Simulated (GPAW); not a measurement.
# O K ELNES/XANES of Sr2MgReO6 (I4/m) from DFT, part 2 of 3

Aim: the near-edge shape at the O K edge of Sr2MgReO6 (I4/m), and what the core hole does to it.

GPAW 26.7.0; X-ray absorption from dipole matrix elements to empty bands, plane-wave PAW LDA.

So far. Step 2 (The field without a hole): The mesh shows no gap, so the system is treated as a metal and the core electron is put at the Fermi level (neutral cell). Step 3 (Spectrum without a core hole, O atom 9): Main maxima below 24 eV (height): 0.4 eV (2.14), 5.4 eV (2.13), 12.1 eV (1.75) and 18.9 eV (0.77). A K edge sees empty p states; the first features are O p mixed into the empty d states of the Re neighbours, and the broad ones above probably into the cations' higher empty bands.

### Step 4. Reference energy of the cell

Level of this step: plane-wave PAW DFT, LDA, self-consistent field (GPAW).

The photon energy needs a difference of total energies, so the cell and mesh of the coming hole run are first run without a hole.

This run holds the same structure in another cell (a 5.652 → 5.621 Å, b 5.652 → 5.621 Å, α 120.4 → 119.8°, β 120.4 → 60.2°, γ 89.4 → 90.0°).

Input file scf.py:

```python
import numpy as np
from ase import Atoms
from ase.parallel import parprint, paropen
from gpaw import GPAW, PW, FermiDirac, Mixer, MixerDif, setup_paths
from gpaw.test import gen
setup_paths.insert(0, '.')
gen('O', name='nch1s', xcname='LDA', corehole=(1, 0, 0), write_xml=True)
from gpaw.mpi import world
world.barrier()

atoms = Atoms('ReSr2MgO6',
    cell=[[0, -5.620642, 0],
     [-5.620642, 0, 0],
     [2.810321, -2.810321, -4.018096]],
    scaled_positions=[[0, 0, 0],
     [0.75, 0.75, 0.5],
     [0.25, 0.25, 0.5],
     [0.5, 0.5, 0],
     [0.7909565, 0.2738435, 0],
     [0.2090435, 0.7261565, 0],
     [0.7261565, 0.7909565, 0],
     [0.2738435, 0.2090435, 0],
     [0.757556, 0.242444, 0.484888],
     [0.242444, 0.757556, 0.515112]],
    pbc=True)
atoms.calc = calc = GPAW(legacy_gpaw=True, mode=PW(500, force_complex_dtype=True), xc='LDA', setups={4: 'nch1s'},
    kpts={'size': (4, 4, 4), 'gamma': True}, occupations=FermiDirac(0.1),
    charge=0, mixer=Mixer(0.1, 5, 50), maxiter=150,
    convergence={'density': 0.0001, 'eigenstates': 1e-6}, txt='scf.txt')
energy = atoms.get_potential_energy() + calc.get_reference_energy()
ef = calc.get_fermi_level()
out = dict(energy=energy, fermi=ef, forces=atoms.get_forces().tolist())
parprint(f'all-electron energy {energy:.4f} eV, Fermi level {ef:.4f} eV')
ev = np.array([[calc.get_eigenvalues(k, s) for k in range(len(calc.get_ibz_k_points()))] for s in range(calc.get_number_of_spins())])
out['homo'], out['lumo'], out['counts'] = ev[ev < ef].max(), ev[ev > ef].min(), sorted(set((ev < ef).sum((0, 2)).tolist()))
out['filled'] = (ev[:, 0] < ef).sum(1).tolist()
import json
with paropen('out.json', 'w') as f:
    json.dump(out, f)
```

Started as:

```console
> OMP_NUM_THREADS=1 mpirun -n 4 gpaw python scf.py
```

Numbers of over 12 decimals in the logs are rounded to 6 here.

The program printed:

```text
Input parameters:
  convergence: {density: 0.0001,
                eigenstates: 1e-06}
  kpts: {gamma: True,
         size: (4, 4, 4)}
  maxiter: 150
  mixer: {backend: pulay,
          beta: 0.1,
          method: separate,
          nmaxold: 5,
          weight: 50}
  mode: {ecut: 500.0,
         force_complex_dtype: True,
         name: pw}
  occupations: {fixmagmom: False,
                name: fermi-dirac,
[...]
2s(2) :    -0.872866     1.079797
*s    :     0.127134
2p(4) :    -0.337925     0.876472
*p    :     0.662075
*d    :     0.000000
--------------------------------

Diagonalizing with gridspacing h=0.050

state   all-electron     PAW
-------------------------------
2s:      -0.872866    -0.873954
2p:      -0.337925    -0.341740
*d:                    0.050276
*f:                    0.077289
-------------------------------
all-electron energy -643892.5638 eV, Fermi level 7.4793 eV
[key lines of the parts left out:]
Converged after 17 iterations.
Dipole moment: (0.000000, -0.000000, -0.000000) |e|*Ang
Free energy:    -78.060220
Fermi level: 7.47928
```

Wall time 28 s (4 MPI ranks of Arm Neoverse V2, shared host); peak memory 0.26 GiB; 1.9 min of CPU time.

Reference energy: -643892.564 eV with the cores included.

### Step 5. Spectrum with XCH, O atom 5

The holes are 5.6 Å apart. In GPAW the data set carries the hole's charge, so charge=0 means a charged cell and charge=-1 a neutral one. The excited electron is kept in the cell, where it fills the lowest empty states and screens the hole. After the field has converged, empty bands are computed with the density fixed and the dipole matrix elements are summed.

The absorber has 1 Re at 1.94 Å and 1 Mg at 2.07 Å (bent, 165°, site symmetry m).

Input file xas.py:

```python
import numpy as np
from ase import Atoms
from ase.parallel import parprint, paropen
from gpaw import GPAW, PW, FermiDirac, Mixer, MixerDif, setup_paths
from gpaw.test import gen
setup_paths.insert(0, '.')
gen('O', name='fch1s', xcname='LDA', corehole=(1, 0, 1), write_xml=True)
from gpaw.mpi import world
world.barrier()

atoms = Atoms('ReSr2MgO6',
    cell=[[0, -5.620642, 0],
     [-5.620642, 0, 0],
     [2.810321, -2.810321, -4.018096]],
    scaled_positions=[[0, 0, 0],
     [0.75, 0.75, 0.5],
     [0.25, 0.25, 0.5],
     [0.5, 0.5, 0],
     [0.7909565, 0.2738435, 0],
     [0.2090435, 0.7261565, 0],
     [0.7261565, 0.7909565, 0],
     [0.2738435, 0.2090435, 0],
     [0.757556, 0.242444, 0.484888],
     [0.242444, 0.757556, 0.515112]],
    pbc=True)
atoms.calc = calc = GPAW(legacy_gpaw=True, mode=PW(500, force_complex_dtype=True), xc='LDA', setups={4: 'fch1s'},
    kpts={'size': (4, 4, 4), 'gamma': True}, occupations=FermiDirac(0.1),
    charge=-1, mixer=Mixer(0.1, 5, 50), maxiter=150,
    convergence={'density': 0.0001, 'eigenstates': 1e-6}, txt='scf.txt')
energy = atoms.get_potential_energy() + calc.get_reference_energy()
ef = calc.get_fermi_level()
out = dict(energy=energy, fermi=ef, forces=atoms.get_forces().tolist())
parprint(f'all-electron energy {energy:.4f} eV, Fermi level {ef:.4f} eV')
ev = np.array([[calc.get_eigenvalues(k, s) for k in range(len(calc.get_ibz_k_points()))] for s in range(calc.get_number_of_spins())])
out['homo'], out['lumo'], out['counts'] = ev[ev < ef].max(), ev[ev > ef].min(), sorted(set((ev < ef).sum((0, 2)).tolist()))
out['filled'] = (ev[:, 0] < ef).sum(1).tolist()

from ase.units import Ha
from gpaw.xas import dipole_matrix_elements
nb = int(calc.get_number_of_electrons() / 2) + 84
top, nb = nb, nb + 8 + nb // 12
nscf = calc.fixed_density(kpts={'size': (5, 5, 5), 'gamma': True}, nbands=nb,
    convergence={'bands': top, 'eigenstates': 1e-5}, maxiter=60, txt='nscf.txt')
cell = atoms.cell.array
ops = [cell.T @ U.T @ np.linalg.inv(cell.T) for U in nscf.wfs.kd.symmetry.op_scc]
E = np.arange(-6, 34, 0.1)
fwhm = np.interp(E, [4, 25], [0.9, 3.5])
Y, X, zero, highest = 0, 0, 1e9, 1e9
for spin in range(nscf.get_number_of_spins()):
    wfs = nscf.wfs
    A = dipole_matrix_elements(wfs.setups[4])
    eps = np.zeros((wfs.kd.nibzkpts, nb))
    d = np.zeros((3, A.shape[1], wfs.kd.nibzkpts, nb), complex)
    for kpt in wfs.kpt_u:
        if kpt.s == spin and 4 in kpt.P_ani:
            eps[kpt.k] = kpt.eps_n * Ha
            d[:, :, kpt.k] = (kpt.weight * wfs.nspins / 2) ** 0.5 * np.inner(A, kpt.P_ani[4])
    world.sum(eps)
    world.sum(d)
    T = np.einsum('amkn,bmkn->abkn', d, d.conj()).real
    T = sum(np.einsum('ai,ijkn,bj->abkn', R, T, R) for R in ops) / len(ops)
    empty = eps > ef
    zero, highest = min(zero, eps[empty].min()), min(highest, eps[:, top - 1].min())
    lines = [(eps, T, empty)] if spin == 0 else lines + [(eps, T, empty)]
for eps, T, empty in lines:
    f = np.einsum('aakn->akn', T).reshape(3, -1)
    x = eps.ravel() - zero
    w = np.interp(x, E, fwhm) / 2.35482
    g = np.exp(-0.5 * ((E[:, None] - x) / w) ** 2) / (w * (2 * np.pi) ** 0.5)
    Y = Y + (f * empty.ravel()) @ g.T
    X = X + (f * ~empty.ravel()) @ g.T
out.update(E=E.round(2).tolist(), xas=Y.tolist(), xes=X.tolist(), zero=zero, valid=highest - zero, nk=len(eps), nb=nb)
for i in range(0, len(E), 10):
    parprint(f'{E[i]:7.2f}', *(f'{v:10.3e}' for v in Y[:, i]))
import json
with paropen('out.json', 'w') as f:
    json.dump(out, f)
```

Started as:

```console
> OMP_NUM_THREADS=1 mpirun -n 4 gpaw python xas.py
```

The program printed:

```text
Input parameters:
  charge: -1
  convergence: {density: 0.0001,
                eigenstates: 1e-06}
  kpts: {gamma: True,
         size: (4, 4, 4)}
  maxiter: 150
  mixer: {backend: pulay,
          beta: 0.1,
          method: separate,
          nmaxold: 5,
          weight: 50}
  mode: {ecut: 500.0,
         force_complex_dtype: True,
         name: pw}
  occupations: {fixmagmom: False,
                name: fermi-dirac,
                width: 0.1}
  setups: {4: fch1s}

Initialize ...

[... PAW data sets ...]

Reference energy: -643263.912348  # eV

Spin-paired calculation

[... convergence settings ...]
Symmetries present (total): 2
  [... symmetry matrices ...]

64 k-points: 4 x 4 x 4 Monkhorst-Pack grid + [1/8,1/8,1/8]
24 k-points in the irreducible part of the Brillouin zone
       k-points in crystal coordinates                weights
   0:     0.00000000    0.00000000    0.00000000          1/64
   1:     0.00000000    0.00000000    0.25000000          2/64
   2:     0.00000000    0.00000000    0.50000000          1/64
   3:     0.00000000    0.25000000    0.00000000          4/64
   4:     0.00000000    0.25000000    0.50000000          4/64
   5:     0.00000000    0.50000000    0.25000000          2/64
   6:     0.00000000    0.50000000    0.50000000          2/64
   7:     0.25000000   -0.25000000   -0.25000000          2/64
   8:     0.25000000   -0.25000000    0.25000000          2/64
   9:     0.25000000   -0.25000000    0.50000000          4/64
          ...
  23:     0.50000000    0.50000000    0.50000000          1/64

Wave functions: Plane wave expansion
  Cutoff energy: 500.000 eV
  Number of coefficients (min, max): 3208, 3258
  Pulay-stress correction: 0.000000 eV/Ang^3 (de/decut=0.000000)
  Using FFTW library
  Wavefunction extrapolation:
    Improved wavefunction reuse through dual PAW basis

Occupation numbers: Fermi-Dirac:
  width: 0.1000  # eV

Eigensolver
   Davidson(niter=2)

Densities:
  Coarse grid: 30*30*30 grid
  Fine grid: 60*60*60 grid
  Total Charge: 0.000000

Density mixing:
  Method: separate
  Backend: pulay
  Linear mixing parameter: 0.1
  old densities: 5
  Width of damping distribution: 1.1
  Damping of long wavelength oscillations: 50

[... Hamiltonian set-up ...]
Number of atoms: 10
Number of atomic orbitals: 54
Number of bands in calculation: 52
Number of valence electrons: 80
Bands to converge: occupied

... initialized

Initializing position-dependent things.

Density initialized from atomic densities
Creating initial wave functions:
  52 bands from LCAO basis set

           O          Re
             Mg   O
        O      O

             O      Sr
           Sr     O

Atomic positions and initial magnetic moments

Positions:
   0 Re     0.000000    0.000000    0.000000    ( 0.0000,  0.0000,  0.0000)
   1 Sr    -2.810321   -5.620642   -2.009048    ( 0.0000,  0.0000,  0.0000)
   2 Sr     0.000000   -2.810321   -2.009048    ( 0.0000,  0.0000,  0.0000)
   3 Mg    -2.810321   -2.810321    0.000000    ( 0.0000,  0.0000,  0.0000)
   4 O     -1.539176   -4.445683    0.000000    ( 0.0000,  0.0000,  0.0000)
   5 O     -4.081466   -1.174959    0.000000    ( 0.0000,  0.0000,  0.0000)
   6 O     -4.445683   -4.081466    0.000000    ( 0.0000,  0.0000,  0.0000)
   7 O     -1.174959   -1.539176    0.000000    ( 0.0000,  0.0000,  0.0000)
   8 O     -0.000000   -5.620642   -1.948327    ( 0.0000,  0.0000,  0.0000)
   9 O     -2.810321   -2.810321   -2.069769    ( 0.0000,  0.0000,  0.0000)

Unit cell:
           periodic     x           y           z      points  spacing
  1. axis:    yes    0.000000   -5.620642    0.000000    30     0.1535
  2. axis:    yes   -5.620642    0.000000    0.000000    30     0.1535
  3. axis:    yes    2.810321   -2.810321   -4.018096    30     0.1339

  Lengths:   5.620642   5.620642   5.651628
  Angles:  119.818798  60.181202  90.000000

Effective grid spacing dv^(1/3) = 0.1675

iter:   1  -103.928197
iter:   2   -99.697582   -0.68  -1.06
iter:   3   -95.386572   -0.76  -1.18
iter:   4   -94.864293   -1.50  -1.42
iter:   5   -94.737628   -1.92  -1.53
iter:   6   -94.663397   -2.19  -1.71
iter:   7   -94.652971   -3.37  -2.48
iter:   8   -94.651952c  -3.66  -2.61
iter:   9   -94.648941c  -3.72  -2.73
iter:  10   -94.648854c  -4.77  -3.26
iter:  11   -94.648523c  -4.96  -3.32
iter:  12   -94.648534c  -5.66  -3.56
iter:  13   -94.648491c  -5.77  -3.63
iter:  14   -94.648454c  -6.09c -3.81
iter:  15   -94.648446c  -6.45c -3.99
iter:  16   -94.648452c  -6.97c -4.20c

Converged after 16 iterations.

Dipole moment: (0.384573, -0.378955, -0.000000) |e|*Ang

Energy contributions relative to reference atoms: (reference = -643263.912348)

Kinetic:        +54.460856
Potential:      -58.398655
External:        +0.000000
XC:             -89.875945
Entropy (-ST):   -0.224246
Local:           -0.722586
SIC:             +0.000000
--------------------------
Free energy:    -94.760575
Extrapolated:   -94.648452

Showing only first 2 kpts
 Kpt  Band  Eigenvalues  Occupancy
  0    38      5.45484    2.00000
  0    39      7.81511    1.88565
  0    40      7.87708    1.79742
  0    41      7.96281    1.58026

  1    38      5.27587    2.00000
  1    39      7.79601    1.90458
  1    40      8.20238    0.51080
[...]
Fermi level: 8.09538

No gap
No difference between direct/indirect transitions

Forces in eV/Ang:
  0 Re    4.22133   -3.20706    0.00000
  1 Sr   -0.03514   -0.05428   -0.14205
  2 Sr   -0.03514   -0.05428    0.14205
  3 Mg   -0.76896    0.93545    0.00000
  4 O    -2.01408    1.55006    0.00000
  5 O    -0.48712    0.53372    0.00000
  6 O    -0.39325   -0.09450    0.00000
  7 O    -0.12066    0.22153    0.00000
  8 O    -0.18430    0.08642    0.24227
  9 O    -0.18430    0.08642   -0.24227
Scalar-relativistic atomic LDA calculation for O (Oxygen, Z=8)
Core hole in 1s state (1s occupation: 1.0)
300 radial gridpoints.
|------------------------------------------------|
|------------------------------------------------|
[... the atom generator's iteration count ...]

Energy contributions:
-------------------------
Kinetic:      +54.046737
XC:            -5.876031
Potential:   -102.458324
-------------------------
Total:        -54.287618

state      eigenvalue         ekin         rmax
-----------------------------------------------
1s^1.0 :   -21.731873    30.611423        0.127
2s^2.0 :    -1.594915     4.066245        0.801
2p^4.0 :    -1.067100     3.825706        0.682
-----------------------------------------------
(units: Bohr and Hartree)

Generating PAW setup
Kinetic energy of the core from tauc = 30.636371
Cutoffs:
rc(s)=1.300
rc(p)=1.130
rc(d)=1.170
rc(vbar)=1.300
rc(comp)=1.260
rc(nct)=1.300

Kinetic energy of the core states: 30.611423
Charge: 1.0
Core electrons: 1.0
Valence electrons: 6.0
Pseudo-core charge: 0.000198
Shape function alpha=6.299
Pseudo-electron charge 5.280306
state    eigenvalue         norm
--------------------------------
2s(2) :    -1.594915     1.065643
*s    :    -0.594915
2p(4) :    -1.067100     0.787205
*p    :    -0.067100
*d    :     0.000000
--------------------------------

Diagonalizing with gridspacing h=0.050

state   all-electron     PAW
-------------------------------
2s:      -1.594915    -1.596334
2p:      -1.067100    -1.073375
*d:                   -0.060686
*f:                   -0.013559
-------------------------------
all-electron energy -643358.5608 eV, Fermi level 8.0954 eV
[...]
31.00  4.985e-05  4.186e-05  6.527e-05
  32.00  5.385e-05  4.654e-05  5.550e-05
  33.00  5.716e-05  5.184e-05  4.623e-05
```

It took 2.4 min on 4 MPI ranks; peak memory 0.42 GiB.

The O K spectrum, O atom 5, excited-electron core hole (neutral cell) (energy from the lowest empty level; intensity scaled to a mean of 1 over the first 20 eV; polarised curves are means over the symmetry-equivalent atoms):

```csv
E (eV),isotropic,ε ⊥ c,ε ∥ c
-2.00,0.00,0.00,0.00
-1.25,0.00,0.00,0.00
-0.50,0.23,0.19,0.33
0.25,1.07,0.84,1.52
1.00,0.16,0.12,0.23
1.75,0.01,0.00,0.01
2.50,0.09,0.06,0.16
3.25,0.71,0.64,0.87
4.00,2.15,2.31,1.84
4.75,3.12,3.57,2.21
5.50,1.97,2.09,1.73
6.25,0.84,0.77,0.98
7.00,0.57,0.50,0.72
7.75,0.94,0.96,0.91
8.50,1.48,1.66,1.12
9.25,1.63,1.77,1.37
10.00,1.71,1.86,1.42
10.75,1.74,1.97,1.27
11.50,1.47,1.71,0.99
12.25,1.06,1.25,0.69
13.00,0.71,0.82,0.48
13.75,0.48,0.54,0.36
14.50,0.39,0.41,0.33
15.25,0.42,0.41,0.43
16.00,0.53,0.47,0.67
16.75,0.68,0.54,0.97
17.50,0.79,0.59,1.17
18.25,0.80,0.62,1.17
19.00,0.75,0.62,1.00
19.75,0.70,0.64,0.80
20.50,0.69,0.70,0.67
21.25,0.71,0.76,0.59
22.00,0.73,0.82,0.56
22.75,0.75,0.84,0.57
23.50,0.76,0.84,0.60
24.25,0.77,0.82,0.65
25.00,0.77,0.79,0.71
25.75,0.76,0.75,0.78
26.50,0.76,0.72,0.84
27.25,0.77,0.70,0.91
28.00,0.78,0.68,0.98
28.75,0.80,0.67,1.06
29.50,0.82,0.68,1.11
30.25,0.84,0.70,1.12
31.00,0.84,0.74,1.05
31.75,0.84,0.79,0.94
```

Main maxima below 24 eV (height): 0.2 eV (1.08), 4.7 eV (3.14), 10.5 eV (1.76) and 18.0 eV (0.81). 

The total-energy difference is 534.00 eV. One term is added: -8.83 eV, since the hole is spin-paired here and a spin-polarised one costs that much less in the free atom (computed apart). The photon energy is then 525.17 eV. The functional leaves an error in such absolute values: in the free atom LDA prices this hole 4.1 eV below PBE (computed apart), and PBE is itself good to a few eV.

### Step 6. Spectrum with XCH, O atom 9

The holes are 5.6 Å apart. The excited electron is kept in the cell, where it fills the lowest empty states and screens the hole. After the field has converged, empty bands are computed with the density fixed and the dipole matrix elements are summed.

Edit xas.py of step 5 so:

```diff
@@ -25,3 +25,3 @@
     pbc=True)
-atoms.calc = calc = GPAW(legacy_gpaw=True, mode=PW(500, force_complex_dtype=True), xc='LDA', setups={4: 'fch1s'},
+atoms.calc = calc = GPAW(legacy_gpaw=True, mode=PW(500, force_complex_dtype=True), xc='LDA', setups={8: 'fch1s'},
     kpts={'size': (4, 4, 4), 'gamma': True}, occupations=FermiDirac(0.1),
@@ -50,3 +50,3 @@
     wfs = nscf.wfs
-    A = dipole_matrix_elements(wfs.setups[4])
+    A = dipole_matrix_elements(wfs.setups[8])
     eps = np.zeros((wfs.kd.nibzkpts, nb))
@@ -54,5 +54,5 @@
     for kpt in wfs.kpt_u:
-        if kpt.s == spin and 4 in kpt.P_ani:
+        if kpt.s == spin and 8 in kpt.P_ani:
             eps[kpt.k] = kpt.eps_n * Ha
-            d[:, :, kpt.k] = (kpt.weight * wfs.nspins / 2) ** 0.5 * np.inner(A, kpt.P_ani[4])
+            d[:, :, kpt.k] = (kpt.weight * wfs.nspins / 2) ** 0.5 * np.inner(A, kpt.P_ani[8])
     world.sum(eps)
```

The program printed:

```text
Input parameters:
  charge: -1
  convergence: {density: 0.0001,
                eigenstates: 1e-06}
  kpts: {gamma: True,
         size: (4, 4, 4)}
  maxiter: 150
  mixer: {backend: pulay,
          beta: 0.1,
          method: separate,
          nmaxold: 5,
          weight: 50}
  mode: {ecut: 500.0,
         force_complex_dtype: True,
         name: pw}
  occupations: {fixmagmom: False,
[...]
*p    :    -0.067100
*d    :     0.000000
--------------------------------

Diagonalizing with gridspacing h=0.050

state   all-electron     PAW
-------------------------------
2s:      -1.594915    -1.596334
2p:      -1.067100    -1.073375
*d:                   -0.060686
*f:                   -0.013559
-------------------------------
all-electron energy -643358.5445 eV, Fermi level 8.1078 eV
[...]
32.00  5.809e-05  5.809e-05  6.272e-05
  33.00  4.945e-05  4.945e-05  7.569e-05
[key lines of the parts left out:]
Converged after 15 iterations.
Dipole moment: (0.460592, -0.460592, -0.068606) |e|*Ang
Free energy:    -94.741243
Fermi level: 8.10778
```

The job ended after 87 s (4 MPI ranks; peak memory 0.35 GiB).

The O K spectrum, O atom 9, excited-electron core hole (neutral cell) (energy from the lowest empty level; intensity scaled to a mean of 1 over the first 20 eV; polarised curves are means over the symmetry-equivalent atoms):

```
E (eV)  isotropic  ε ⊥ c  ε ∥ c
 -2.00       0.00   0.00   0.00
 -1.25       0.00   0.00   0.00
 -0.50       0.20   0.30   0.02
  0.25       1.01   1.47   0.08
  1.00       0.16   0.24   0.01
  1.75       0.01   0.01   0.00
  2.50       0.12   0.15   0.06
  3.25       0.87   0.84   0.92
  4.00       2.54   2.10   3.41
  4.75       2.99   2.54   3.88
  5.50       1.82   1.75   1.95
  6.25       0.76   0.81   0.64
  7.00       0.56   0.63   0.43
  7.75       0.98   0.85   1.24
  8.50       1.51   1.04   2.43
  9.25       1.57   1.25   2.22
 10.00       1.60   1.28   2.24
 10.75       1.62   1.17   2.53
 11.50       1.37   0.97   2.18
 12.25       1.00   0.69   1.60
 13.00       0.69   0.48   1.11
 13.75       0.48   0.38   0.69
 14.50       0.40   0.37   0.44
 15.25       0.44   0.49   0.35
 16.00       0.58   0.72   0.32
 16.75       0.74   0.94   0.32
 17.50       0.81   1.05   0.34
 18.25       0.81   1.04   0.37
 19.00       0.79   0.97   0.41
 19.75       0.75   0.90   0.46
 20.50       0.73   0.82   0.54
 21.25       0.71   0.75   0.65
 22.00       0.70   0.66   0.79
 22.75       0.70   0.60   0.90
 23.50       0.69   0.57   0.92
 24.25       0.67   0.58   0.84
 25.00       0.65   0.62   0.70
 25.75       0.64   0.68   0.57
 26.50       0.65   0.74   0.47
 27.25       0.68   0.82   0.41
 28.00       0.74   0.91   0.39
 28.75       0.81   1.00   0.41
 29.50       0.88   1.08   0.47
 30.25       0.93   1.10   0.59
 31.00       0.96   1.06   0.75
 31.75       0.96   0.97   0.94
```

Main maxima below 24 eV (height): 0.2 eV (1.02), 4.5 eV (3.13), 10.5 eV (1.64) and 17.9 eV (0.82). 

The total-energy difference is 534.02 eV. With the free-atom term of -8.83 eV for this edge, the photon energy is 525.19 eV.

(Continued in part 3 of 3.)

[Banner, clock and machine lines of the logs are left out without a mark of their own.]

[Logs are printed without paths, hosts, clocks, repeated set-up lines and the standing remarks that a program may print on its own settings, such as how far it seeks lower states.]

[Hosts, paths, dates, database ids (printed as entryN), source tags and the programs' standing remarks are cut or masked in the printed files.]

[Lists of maxima count a maximum above −3 eV only where it reaches 4 % of the highest in the window and stands out from its surroundings by 2 % of it (1.5 % where it reaches 55 %); shoulders and weaker maxima are passed over, and of the rest the first, up to two pre-edge ones and the few strongest are named.]
